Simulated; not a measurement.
**C_Li (+2) in a 54-atom cell of LiF (Fm-3m)**

Wanted: the geometry of C_Li at charge +2 in LiF (Fm-3m), and the states that it brings. We take a cell of 54 host atoms with 1 Li taken out and 1 C put in.

Method: plane-wave PAW DFT, PBEsol; relaxation and single points of a defect supercell at fixed charge in a uniform background.

## Step 1: The starting structure

The cell holds 54 atoms: 26 Li, 27 F and 1 C. Cell: a = 8.499 Å, b = 8.499 Å, c = 8.499 Å, α = 60.0°, β = 60.0°, γ = 60.0°. It derives from LiF (space group Fm-3m). Nearest the centre at fractional (0.667, 0.667, 0.333): C51 at 0.00 Å, F28 at 2.00 Å, F34 at 2.00 Å, F32 at 2.00 Å, F44 at 2.00 Å, F46 at 2.00 Å, F50 at 2.00 Å, Li13 at 2.83 Å. The cell carries charge +2.

As a file:

```xyz
54
Lattice="0.0000 6.0099 6.0099 6.0099 0.0000 6.0099 6.0099 6.0099 0.0000" Properties=species:S:1:pos:R:3 pbc="T T T"
Li    0.0000    0.0000    0.0000
F     2.0033    2.0033    2.0033
Li    2.0033    2.0033    0.0000
F     4.0066    4.0066    2.0033
Li    4.0066    4.0066    0.0000
F     6.0099    6.0099    2.0033
Li    2.0033    0.0000    2.0033
F     4.0066    2.0033    4.0066
Li    4.0066    2.0033    2.0033
F     6.0099    4.0066    4.0066
Li    6.0099    4.0066    2.0033
F     8.0132    6.0099    4.0066
Li    4.0066    0.0000    4.0066
F     6.0099    2.0033    6.0099
Li    6.0099    2.0033    4.0066
F     8.0132    4.0066    6.0099
Li    8.0132    4.0066    4.0066
F    10.0165    6.0099    6.0099
Li    0.0000    2.0033    2.0033
F     2.0033    4.0066    4.0066
Li    2.0033    4.0066    2.0033
F     4.0066    6.0099    4.0066
Li    4.0066    6.0099    2.0033
F     6.0099    8.0132    4.0066
Li    2.0033    2.0033    4.0066
F     4.0066    4.0066    6.0099
Li    4.0066    4.0066    4.0066
F     6.0099    6.0099    6.0099
Li    6.0099    6.0099    4.0066
F     8.0132    8.0132    6.0099
Li    4.0066    2.0033    6.0099
F     6.0099    4.0066    8.0132
Li    6.0099    4.0066    6.0099
F     8.0132    6.0099    8.0132
Li    8.0132    6.0099    6.0099
F    10.0165    8.0132    8.0132
Li    0.0000    4.0066    4.0066
F     2.0033    6.0099    6.0099
Li    2.0033    6.0099    4.0066
F     4.0066    8.0132    6.0099
Li    4.0066    8.0132    4.0066
F     6.0099   10.0165    6.0099
Li    2.0033    4.0066    6.0099
F     4.0066    6.0099    8.0132
Li    4.0066    6.0099    6.0099
F     6.0099    8.0132    8.0132
Li    6.0099    8.0132    6.0099
F     8.0132   10.0165    8.0132
Li    4.0066    4.0066    8.0132
F     6.0099    6.0099   10.0165
C     6.0099    6.0099    8.0132
F     8.0132    8.0132   10.0165
Li    8.0132    8.0132    8.0132
F    10.0165   10.0165   10.0165
```

Screening for the image-charge correction: ε∞ = 2.09, ε0 = 9.46, from a response run on this crystal (DFPT, PBEsol) at that run's own cell.

The cell's shortest repeat is 8.5 Å.

The run is spin-polarised, with the moment locked to 1 μB.

## Step 2: Relaxing the atoms, PBEsol

Random displacements of about 0.05 Å break the site symmetry at the start, so that the relaxation can reach a distorted minimum if there is one. Forces are taken at one point at (¼, ¼, ¼). The cell holds 2 electrons fewer than the neutral one, with a uniform background that keeps it neutral on the whole. The electron count is odd, so at least one spin is unpaired; this run locks the moment at 1 μB.

qp2_M1.relax/input.yaml reads:

```yaml
crystal:
  lattice:
    - [0.0, 2.00329385, 2.00329385]
    - [2.00329385, 0.0, 2.00329385]
    - [2.00329385, 2.00329385, 0.0]
  atoms:
    - { symbol: Li, position: [0.0, 0.0, 0.0] }
    - { symbol: F, position: [0.5, 0.5, 0.5] }
  supercell: [3, 3, 3]
  defects: [{ substitution: { at: 50, symbol: C } }]
total_charge: 2
basis:
  ecutwfc: 420
  xc_grid: 2
hamiltonian:
  xc: pbesol
  pseudopotentials: { kind: paw, paw: { folder: soft_1 }, xc_functional: pbe }
kpoints:
  mp_grid: { grid: [1, 1, 1], shift: [0.25, 0.25, 0.25] }
magnetization:
  spin_polarized: true
  initial_magnetization: 1
  spin_locking: { lock_magnetization: hard }
scf:
  occupations: { method: fixed }
  max_iter: 60
output:
  forces: true
  charged_corrections: { epsilon: 2.09, static_epsilon: 9.46 }
relax:
  f_tol: 0.02
  max_steps: 80
  random_displacement: { amplitude: 0.05, seed: 1834 }
checkpoint:
  write: "../qp2_M1.relax.run"
  compress: false
  write_wavefunctions: true
  write_every: 100000
```

The run is started by

```bash
> dft run input.yaml --threads 4 --pin off --max-ram 7536MiB --backend cpu --events-out ev --progress --plain --runs-dir out
```

Numbers of over 12 decimals in the logs are rounded to 6 here.

Output:

```text
[... repeated set-up lines and file paths are left out, and long positions are rounded to six places ...]
Engine: dft, aarch64-unknown-linux-gnu
Pseudopotentials: kind: paw
Pseudopotential: Li, paw, valence charge 3, recommended cutoff 420 eV (normal), soft_1/Li.paw
Pseudopotential: F, paw, valence charge 7, recommended cutoff 420 eV (normal), soft_1/F.paw
Pseudopotential: C, paw, valence charge 4, recommended cutoff 420 eV (normal), soft_1/C.paw
Functional definition: PBEsol
  exchange = pbesol_x
  correlation = pbesol_c
Crystal: 54 atoms, lattice volume = 434.138 Å³
Basis set: ecut = 420 eV, 8441 PW (Γ), exchange–correlation on 120×120×120 points (8 copies of the dense FFT grid, shifted against one another)
Bands: 189, of which v1, the nominal top of the filled ones, is band 135 counted from 1 (134 counted from 0)
Symmetry: 1 space group operations
k-points: 1
Non-local potential: Li, projectors of the file, l = 0: 3, l = 1: 2, l = 2: 1
Non-local potential: F, projectors of the file, l = 0: 2, l = 1: 2, l = 2: 1
Non-local potential: C, projectors of the file, l = 0: 2, l = 1: 2, l = 2: 1
PAW form: soft (Blöchl's): semilocal exchange-correlation on the pseudo side does not see the compensation charge
PAW frozen core: F, regenerated for the run's functional, and the local potential with it (the file was generated under x = pbe(κ = 0.804, μ = 0.219515), c = pbe(β = 0.066725))
PAW frozen core: C, regenerated for the run's functional, and the local potential with it (the file was generated under x = pbe(κ = 0.804, μ = 0.219515), c = pbe(β = 0.066725))
PAW one-centre angular grid: Li, 110 points (default); XC on 64 Gauss nodes
PAW one-centre angular grid: F, 110 points (default); XC on 64 Gauss nodes
PAW one-centre angular grid: C, 110 points (default); XC on 64 Gauss nodes
Initial density: superposition of atomic densities (chi_scale 0.1, normalization cell, long waves kept (reshape's long-wave potential 0.09 eV rms))
Starting moments: Σ|m| = 1 μB on 54 of 54 sites
Initial wavefunctions: pseudopotential atomic-orbital guess
Functional: x = pbesol(κ = 0.804, μ = 0.123457), c = pbesol(β = 0.046)
SCF iter   1: F=—  HF=-27218.100312 eV  |F-HF|=—  |Δ(HF+E_count)|=         —  Δρ=4.07e-2 (↑3.02e-2 ↓4.07e-2)  dr2=2.64e1  dr2_m=2.51e-1  M=1.000 μB ∫|m|=1.036 μB  β_m=0.30  ethr=3.10e-3  ⟨swp⟩=4.0  Hψ=1132  notcnv=0  defer=100
preconditioner: auto → Resta (q_TF=auto, 2.519 Å⁻¹)  ε∞=2.8  [insulator: Δε(μ)=2.629 eV  Ē_g=19.408 eV  n_scr=112 (ndim 8)  ℏωp=26.3 eV  f_vac=0.000  ε∞_Penn≈2.8]
spin=Collinear: Resta preconditioning applied to the charge; magnetization (m = ρ↑ − ρ↓) channel mixes plain (no charge-response kernel on spin).
SCF iter   2: F=—  HF=-27215.421179 eV  |F-HF|=—  |Δ(HF+E_count)|=    2.68e0  Δρ=2.84e-2 (↑2.18e-2 ↓2.84e-2)  dr2=1.13e1  dr2_m=1.36e-1  M=1.000 μB ∫|m|=1.031 μB  β_m=0.58  ethr=3.10e-3  ⟨swp⟩=3.0  Hψ=568  notcnv=0  defer=104
SCF iter   3: F=—  HF=-27215.747970 eV  |F-HF|=—  |Δ(HF+E_count)|=   3.27e-1  Δρ=2.48e-2 (↑6.62e-3 ↓2.48e-2)  dr2=3.63e0  dr2_m=5.59e-1  M=1.000 μB ∫|m|=1.126 μB  β_m=0.79  ethr=3.10e-3  ⟨swp⟩=3.0  Hψ=568  notcnv=0  defer=104
SCF iter   4: F=—  HF=-27215.547626 eV  |F-HF|=—  |Δ(HF+E_count)|=   2.00e-1  Δρ=1.94e-2 (↑8.73e-3 ↓1.94e-2)  dr2=2.68e0  dr2_m=1.66e-1  M=1.000 μB ∫|m|=1.090 μB  β_m=0.64  ethr=1.35e-3  ⟨swp⟩=3.0  Hψ=612  notcnv=0  defer=104
SCF iter   5: F=—  HF=-27215.138553 eV  |F-HF|=—  |Δ(HF+E_count)|=   4.09e-1  Δρ=1.42e-2 (↑2.24e-3 ↓1.42e-2)  dr2=6.82e-1  dr2_m=2.07e-1  M=1.000 μB ∫|m|=1.102 μB  β_m=0.82  ethr=9.96e-4  ⟨swp⟩=2.0  Hψ=501  notcnv=0  defer=103
SCF iter   6: F=—  HF=-27215.272710 eV  |F-HF|=—  |Δ(HF+E_count)|=   1.34e-1  Δρ=1.84e-2 (↑4.45e-3 ↓1.84e-2)  dr2=1.74e0  dr2_m=2.56e-1  M=1.000 μB ∫|m|=1.102 μB  β_m=0.61  ethr=2.53e-4  ⟨swp⟩=2.0  Hψ=484  notcnv=0  defer=104
SCF iter   7: F=—  HF=-27215.191135 eV  |F-HF|=—  |Δ(HF+E_count)|=   8.16e-2  Δρ=1.45e-2 (↑2.22e-3 ↓1.45e-2)  dr2=1.00e0  dr2_m=1.78e-1  M=1.000 μB ∫|m|=1.104 μB  β_m=0.44  ethr=2.53e-4  ⟨swp⟩=2.0  Hψ=542  notcnv=0  defer=104
SCF iter   8: F=—  HF=-27215.151317 eV  |F-HF|=—  |Δ(HF+E_count)|=   3.98e-2  Δρ=1.47e-2 (↑1.10e-3 ↓1.47e-2)  dr2=1.32e0  dr2_m=2.10e-1  M=1.000 μB ∫|m|=1.109 μB  β_m=0.39  ethr=2.53e-4  ⟨swp⟩=1.5  Hψ=278  notcnv=0  defer=102
SCF iter   9: F=—  HF=-27215.127071 eV  |F-HF|=—  |Δ(HF+E_count)|=   2.42e-2  Δρ=8.12e-3 (↑6.05e-4 ↓8.12e-3)  dr2=2.94e-1  dr2_m=6.60e-2  M=1.000 μB ∫|m|=1.093 μB  β_m=0.37  ethr=2.53e-4  ⟨swp⟩=2.0  Hψ=281  notcnv=0  defer=105
SCF iter  10: F=—  HF=-27215.133735 eV  |F-HF|=—  |Δ(HF+E_count)|=   6.66e-3  Δρ=9.38e-3 (↑5.94e-4 ↓9.38e-3)  dr2=3.29e-1  dr2_m=8.59e-2  M=1.000 μB ∫|m|=1.093 μB  β_m=0.29  ethr=1.09e-4  ⟨swp⟩=1.0  Hψ=394  notcnv=0  defer=102
SCF iter  11: F=—  HF=-27215.127890 eV  |F-HF|=—  |Δ(HF+E_count)|=   5.85e-3  Δρ=7.18e-3 (↑5.51e-4 ↓7.18e-3)  dr2=2.53e-1  dr2_m=5.08e-2  M=1.000 μB ∫|m|=1.093 μB  β_m=0.37  ethr=1.09e-4  ⟨swp⟩=1.0  Hψ=277  notcnv=0  defer=101
SCF iter  12: F=—  HF=-27215.121927 eV  |F-HF|=—  |Δ(HF+E_count)|=   5.96e-3  Δρ=1.20e-2 (↑4.60e-4 ↓1.20e-2)  dr2=5.13e-1  dr2_m=1.42e-1  M=1.000 μB ∫|m|=1.102 μB  β_m=0.24  ethr=9.39e-5  ⟨swp⟩=1.5  Hψ=278  notcnv=0  defer=101
SCF iter  13: F=—  HF=-27215.112726 eV  |F-HF|=—  |Δ(HF+E_count)|=   9.20e-3  Δρ=6.07e-3 (↑3.41e-4 ↓6.07e-3)  dr2=1.67e-1  dr2_m=3.75e-2  M=1.000 μB ∫|m|=1.088 μB  β_m=0.16  ethr=9.39e-5  ⟨swp⟩=1.0  Hψ=277  notcnv=0  defer=101
SCF iter  14: F=—  HF=-27215.104890 eV  |F-HF|=—  |Δ(HF+E_count)|=   7.84e-3  Δρ=5.55e-3 (↑3.05e-4 ↓5.55e-3)  dr2=1.01e-1  dr2_m=3.03e-2  M=1.000 μB ∫|m|=1.069 μB  β_m=0.37  ethr=6.22e-5  ⟨swp⟩=1.5  Hψ=279  notcnv=0  defer=102
SCF iter  15: F=—  HF=-27215.103887 eV  |F-HF|=—  |Δ(HF+E_count)|=   1.00e-3  Δρ=1.93e-3 (↑3.49e-4 ↓1.93e-3)  dr2=7.77e-3  dr2_m=3.73e-3  M=1.000 μB ∫|m|=1.071 μB  β_m=0.52  ethr=3.77e-5  ⟨swp⟩=1.0  Hψ=335  notcnv=0  defer=101
SCF iter  16: F=—  HF=-27215.106146 eV  |F-HF|=—  |Δ(HF+E_count)|=   2.26e-3  Δρ=4.67e-3 (↑2.73e-4 ↓4.67e-3)  dr2=1.03e-1  dr2_m=2.11e-2  M=1.000 μB ∫|m|=1.073 μB  β_m=0.54  ethr=2.89e-6  ⟨swp⟩=2.0  Hψ=470  notcnv=0  defer=103
SCF iter  17: F=—  HF=-27215.104510 eV  |F-HF|=—  |Δ(HF+E_count)|=   1.64e-3  Δρ=1.32e-3 (↑2.03e-4 ↓1.32e-3)  dr2=7.17e-3  dr2_m=1.67e-3  M=1.000 μB ∫|m|=1.071 μB  β_m=0.47  ethr=2.89e-6  ⟨swp⟩=2.5  Hψ=387  notcnv=0  defer=104
SCF iter  18: F=—  HF=-27215.104943 eV  |F-HF|=—  |Δ(HF+E_count)|=   4.33e-4  Δρ=3.37e-3 (↑8.16e-5 ↓3.37e-3)  dr2=4.62e-2  dr2_m=1.12e-2  M=1.000 μB ∫|m|=1.076 μB  β_m=0.32  ethr=2.66e-6  ⟨swp⟩=1.5  Hψ=278  notcnv=0  defer=104  recentre
[...]
relax step   5: F+E_penalty+E_count = -27218.19261507 eV  Δ(F+E_penalty+E_count) = -7.429e-1 eV  max|allowed force component| = 1.787e0 eV/Å  Δτ_max = 0.1287 Å  (7 SCF iters, dr2 threshold 1.00e-4 eV, accepted)
relax step   6: F+E_penalty+E_count = -27218.68092191 eV  Δ(F+E_penalty+E_count) = -4.883e-1 eV  max|allowed force component| = 2.509e0 eV/Å  Δτ_max = 0.1946 Å  (7 SCF iters, dr2 threshold 1.00e-4 eV, accepted)
relax step   7: F+E_penalty+E_count = -27219.10253636 eV  Δ(F+E_penalty+E_count) = -4.216e-1 eV  max|allowed force component| = 1.214e0 eV/Å  Δτ_max = 0.0644 Å  (5 SCF iters, dr2 threshold 1.00e-4 eV, accepted)
relax step   8: F+E_penalty+E_count = -27219.64719818 eV  Δ(F+E_penalty+E_count) = -5.447e-1 eV  max|allowed force component| = 2.406e-1 eV/Å  Δτ_max = 0.2000 Å  (6 SCF iters, dr2 threshold 1.00e-4 eV, accepted)
relax step   9: F+E_penalty+E_count = -27219.68518734 eV  Δ(F+E_penalty+E_count) = -3.799e-2 eV  max|allowed force component| = 6.245e-2 eV/Å  Δτ_max = 0.0680 Å  (6 SCF iters, dr2 threshold 3.62e-6 eV, accepted)
SCF iter   1: F=—  HF=-27219.687140 eV  |F-HF|=—  |Δ(HF+E_count)|=         —  Δρ=9.64e-4 (↑9.05e-4 ↓9.64e-4)  dr2=5.48e-3  dr2_m=1.78e-4  M=1.000 μB ∫|m|=1.045 μB  β_m=0.30  ethr=2.20e-5  ⟨swp⟩=5.0  Hψ=711  notcnv=0  defer=105
SCF iter   2: F=—  HF=-27219.688359 eV  |F-HF|=—  |Δ(HF+E_count)|=   1.22e-3  Δρ=6.82e-4 (↑6.39e-4 ↓6.82e-4)  dr2=2.82e-3  dr2_m=9.50e-5  M=1.000 μB ∫|m|=1.045 μB  β_m=0.65  ethr=2.04e-6  ⟨swp⟩=1.5  Hψ=395  notcnv=0  defer=104
SCF iter   3: F=—  HF=-27219.689816 eV  |F-HF|=—  |Δ(HF+E_count)|=   1.46e-3  Δρ=1.13e-4 (↑1.13e-4 ↓1.13e-4)  dr2=1.42e-4  dr2_m=6.22e-7  M=1.000 μB ∫|m|=1.045 μB  β_m=0.59  ethr=1.05e-6  ⟨swp⟩=2.0  Hψ=551  notcnv=0  defer=105
SCF iter   4: F=—  HF=-27219.689805 eV  |F-HF|=—  |Δ(HF+E_count)|=   1.06e-5  Δρ=3.24e-5 (↑3.04e-5 ↓3.24e-5)  dr2=8.10e-6  dr2_m=1.59e-7  M=1.000 μB ∫|m|=1.045 μB  β_m=0.79  ethr=5.27e-8  ⟨swp⟩=2.0  Hψ=495  notcnv=0  defer=100
SCF iter   5: F=—  HF=-27219.690374 eV  |F-HF|=—  |Δ(HF+E_count)|=   5.69e-4  Δρ=8.21e-6 (↑7.95e-6 ↓8.21e-6)  dr2=6.72e-7  dr2_m=4.24e-9  M=1.000 μB ∫|m|=1.045 μB  β_m=0.81  ethr=3.01e-9  ⟨swp⟩=2.0  Hψ=547  notcnv=0  defer=100
SCF iter   6: F=—  HF=-27219.690374 eV  |F-HF|=—  |Δ(HF+E_count)|=   2.83e-7  Δρ=5.37e-6 (↑4.81e-6 ↓5.37e-6)  dr2=2.64e-7  dr2_m=1.28e-9  M=1.000 μB ∫|m|=1.045 μB  β_m=0.70  ethr=3.72e-11  ⟨swp⟩=4.0  Hψ=1079  notcnv=0
SCF iter   7: F=-27219.690374 eV  HF=-27219.690374 eV  |F-HF|=4.23e-9  |Δ(HF+E_count)|=   3.70e-8  Δρ=9.81e-7 (↑9.35e-7 ↓9.81e-7)  dr2=1.02e-8  dr2_m=9.35e-11  M=1.000 μB ∫|m|=1.045 μB  ethr=3.72e-11  ⟨swp⟩=2.0  Hψ=941  notcnv=0
SCF 10 converged in 7 iterations: F = -27219.690374 eV  dr2 = 1.02e-8
relax step  10: F+E_penalty+E_count = -27219.69037422 eV  Δ(F+E_penalty+E_count) = -5.187e-3 eV  max|allowed force component| = 1.150e-2 eV/Å  Δτ_max = 0.0201 Å  (7 SCF iters, accepted)
NSCF: frozen V_eff on 1 k-points
the band table was solved once a step of the walk had ended and its energy, with any forces and stress, was formed, with the checks that follow a solve (1809 applications of the Hamiltonian). They found nothing against the state; [...]
SCF converged after 7 iterations
Stability checked in part: among states of this total moment the steps that led to this state did not find it unstable. No probe was made; neither looks for a lower state of another moment (fixed_total_moment; see scf.lower_state_search)
Magnetization: 1.0000 μB (135.0000 up, 134.0000 down)
Absolute magnetization: 1.0458 μB (∫|ρ↑−ρ↓|, with the PAW one-centre terms)
Spin contamination: 0.0017 ħ² per cell (⟨S²⟩ above its minimum at these occupations)
Per-site moments (μB) at R_I (Å): [(0.000102778, 0.764235), (-5.5551766866917004e-5, 0.826909), (7.111930095420545e-7, 0.826909), [... 51 left out ...]
Free energy (F): -27219.690374 eV
Harris-Foulkes:  -27219.690374 eV  (|F-HF|=4.23e-9)
Internal energy: -27219.690374 eV  (E = F + TS)
E sigma→0 (E₀):  -27219.690374 eV
Fermi energy:    2.788529 (↑ 2.788529, ↓ 1.252195) eV
--- Per-component energies (eV) ---
  E_band       = -3108.987287
  E_kinetic    = 5871.181439
  E_local      = -17838.667311  (includes V_loc(G=0)·N_el)
  E_nonlocal   = 1880.534321
  E_hartree    = 6197.421609
  E_xc         = -2336.620981
  E_vxc        = -3015.644615  (∫ρ·V_xc dr)
  E_paw        = -6035.145714  (= ΣΔE_a)
  E_vpaw       = -2401.260381  (= ΣTr[D̂ρ^β])
  E_aug_tail   = 0.026128  (compensation charges beyond the density's cutoff)
  E_ewald      = -14959.586918
  E_core_change = 1.167052  (= ΣΔE_core)
  E_smearing   = -0.000000  (= −TS)
  E_closure    = -0.000000  (closes the sum)
  E_deformation_potential = 31.374660  (in the stress; not in F)
  Σ components = -27219.690374   (vs F -27219.690374, Δ=0.00e0)
--- Forces (eV/Å), atoms counted from 1 ---
  atom   1  Li    -0.00116845    -0.00186699    -0.00007618
  atom   2  F     -0.00253795    -0.00237839     0.00131522
  [... 25 atoms left out ...]
  atom  28  F      0.00327852     0.00210305     0.01150391
  [... 3 atoms left out ...]
  atom  32  F      0.00469451     0.00775753    -0.00303027
  [... 1 atom left out ...]
  atom  34  F     -0.00946149     0.00219581    -0.00071972
  atom  35  Li     0.00295440    -0.00179750    -0.00462087
  [... 8 atoms left out ...]
  atom  44  F      0.00560895     0.00575558    -0.00423073
  [... 1 atom left out ...]
  atom  46  F      0.00198639    -0.00845860    -0.00101798
  atom  47  Li    -0.00282018     0.00242881    -0.00212554
  [... 2 atoms left out ...]
  atom  50  F      0.00531355     0.00127735    -0.00546209
  atom  51  C     -0.01055703    -0.00694910     0.01108688
  [... 1 atom left out ...]
  atom  53  Li     0.00125970     0.00326985     0.00301342
  [... 1 atom left out ...]
  max |Σ_I F_I| component: 1.45e-5 eV/Å
--- Charged-cell corrections in eV (Makov–Payne, q = +2.000 e, ε = 9.460) ---
  F (periodic)     = -27219.690374  (uncorrected; the corrections below are reported, never added to it)
  E_corr1          = +1.161237  (monopole, q²α_M/2εL)
  F Makov-Payne    = -27218.529137  (F + E_corr1; no measured alignment; for a localised charge, not one spread in a band: unchecked)
  no potential alignment in this run, which stands beside a crystal: run the host's input off dft write-host-input, and read the two finished runs by dft place-levels (neither reads a slab, a wire or a sheet, whose cell leaves a vacuum)
--- Band table (eV) ---
  k-point 0 ↑: bands = ["-39.1186", "-39.1122", "-39.1110", "-39.0165", [... 181 left out ...] "18.2055", "18.4091", "18.4755", "18.5209"]
  k-point 0 ↓: bands = ["-39.1178", "-39.1113", "-39.1103", "-39.0162", [... 181 left out ...] "18.2236", "18.4193", "18.4876", "18.5323"]
--- Relaxed structure (10 steps of the walk, 10 accepted, 0 SCFs on fresh bases) ---
  F+E_penalty+E_count = -27219.69037422 eV   max|allowed force component| = 1.150e-2 eV/Å
  atoms:
    - { symbol: Li, position: [0.011992, 0.013496, -0.013045] }
    - { symbol: F, position: [0.164540, 0.166073, 0.167793] }
    [... 25 atoms left out ...]
    - { symbol: F, position: [0.490767, 0.492339, 0.504097] }
    [... 3 atoms left out ...]
    - { symbol: F, position: [0.540898, 0.797927, 0.194800] }
    [... 1 atom left out ...]
    - { symbol: F, position: [0.490997, 0.844029, 0.504373] }
    - { symbol: Li, position: [0.345673, 0.666025, 0.653822] }
    [... 8 atoms left out ...]
    - { symbol: F, position: [0.796127, 0.542599, 0.194839] }
    [... 1 atom left out ...]
    - { symbol: F, position: [0.842422, 0.492569, 0.504408] }
    - { symbol: Li, position: [0.664392, 0.347189, 0.653929] }
    [... 2 atoms left out ...]
    - { symbol: F, position: [0.796187, 0.797735, 0.194909] }
    - { symbol: C, position: [0.686241, 0.687961, 0.269240] }
    [... 1 atom left out ...]
    - { symbol: Li, position: [0.664357, 0.665980, 0.653850] }
    [... 1 atom left out ...]
```

The job ended after 97 s (4 threads of Arm Neoverse V1, shared host; peak memory 1.2 GiB; 6.2 min of CPU time).

The steps of the relaxation:

```csv
step,energy less that of the first step (eV),largest force component (eV/Å)
1,0.0000,1.2400
2,-0.6246,1.4244
3,-2.2177,1.0652
4,-2.3455,1.0501
5,-3.0884,1.7866
6,-3.5767,2.5089
7,-3.9984,1.2145
8,-4.5430,0.2406
9,-4.5810,0.0625
10,-4.5862,0.0115
```

The atoms that moved most (Å, from the sites as typed, ahead of the random displacement, the mean shift of all atoms taken out):

```csv
atom,dx,dy,dz,length
C51,-0.257,-0.258,0.256,0.446
F50,-0.044,-0.044,-0.426,0.431
F44,0.425,-0.045,0.043,0.430
F32,-0.044,0.424,0.044,0.429
Li49,-0.229,-0.229,-0.027,0.325
Li37,0.024,-0.229,0.229,0.324
Li13,-0.229,0.024,0.229,0.324
Li39,0.176,0.015,-0.023,0.178
```

The largest force component ends at 0.0115 eV/Å, within the tolerance of 0.02 eV/Å. The energy fell by 4.59 eV, counted from the randomly displaced start.

Neighbours of C51 at the end:

```csv
atom,distance (Å)
F50,1.355
F44,1.355
F32,1.355
F28,2.374
F34,2.375
F46,2.376
Li37,2.807
Li49,2.807
Li13,2.808
```

Among the atoms that came to bonding distance: F32–C51 1.35 Å (from 2.00); F44–C51 1.35 Å (from 2.00); F50–C51 1.35 Å (from 2.00).

(Continued in part 2 of 2.)

[Logs are printed without paths, hosts, clocks, repeated set-up lines and the standing remarks that a program may print on its own settings, such as how far it seeks lower states.]

[Hosts, paths, dates, database ids (printed as entryN), source tags and the programs' standing remarks are cut or masked in the printed files.]

[A defect's name tells the site on which it was built; relaxed atoms can leave that site.]

[For some hosts the program warned that the k-mesh of the response run may be too coarse for force constants and the static dielectric constant; such warnings are not shown here.]
